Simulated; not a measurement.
Computed results, one entry a study.

```xyz
1
Lattice="-1.577 1.577 1.577 1.577 -1.577 1.577 1.577 1.577 -1.577" Properties=species:S:1:pos:R:3 pbc="T T T" subject="Lattice dynamics of W (Im-3m, 1 atom in the cell)" method="DFT PBEsol, scalar-relativistic, plane waves, PAW" program="unnamed code" settings_of_one_run="cutoff 420 eV, 24×24×24 k-mesh, 4×4×4 q-mesh, Methfessel-Paxton occupations, smearing width 0.2 eV" cost="3 runs, 3 min in all on 4 threads of AMD EPYC 9R14 (Zen 4), shared host (the runs of this entry)" notes="The program’s warnings: eigensolver not converged. With no gap, or one that is small against the smearing, the frequencies hang on the k mesh and the smearing, most of all near Kohn anomalies. Spin-orbit coupling is left out, which can matter for the heavy elements here. A phonon run warned that its eigensolver left some bands unconverged in a pass. These are harmonic frequencies at zero temperature: anharmonic shifts, linewidths and thermal expansion are left out." space_group_after_relaxation_within_0p01_a="Im-3m" volume_per_atom="15.7 Å³" electronic_character="no gap on this mesh" lowest_mode_on_the_q_mesh_acoustic_modes_at_gamma_apart="101 cm⁻¹" highest_frequency_on_the_path_or_at_a_solved_wavevector="223 cm⁻¹" zero_point_energy_per_atom="30.1 meV" heat_capacity_at_300_k="23.7 J/(mol atoms K)" vibrational_entropy_at_300_k="32.7 J/(mol atoms K)" debye_temperature_second_moment="308 K" imaginary_modes_on_the_4x4x4_q_mesh="none"
W     0.000    0.000    0.000
```

[Logs are printed without paths, hosts, clocks, repeated set-up lines and the standing remarks that a program may print on its own settings, such as how far it seeks lower states.]

[Hosts, paths, dates, database ids (printed as entryN), source tags and the programs' standing remarks are cut or masked in the printed files.]
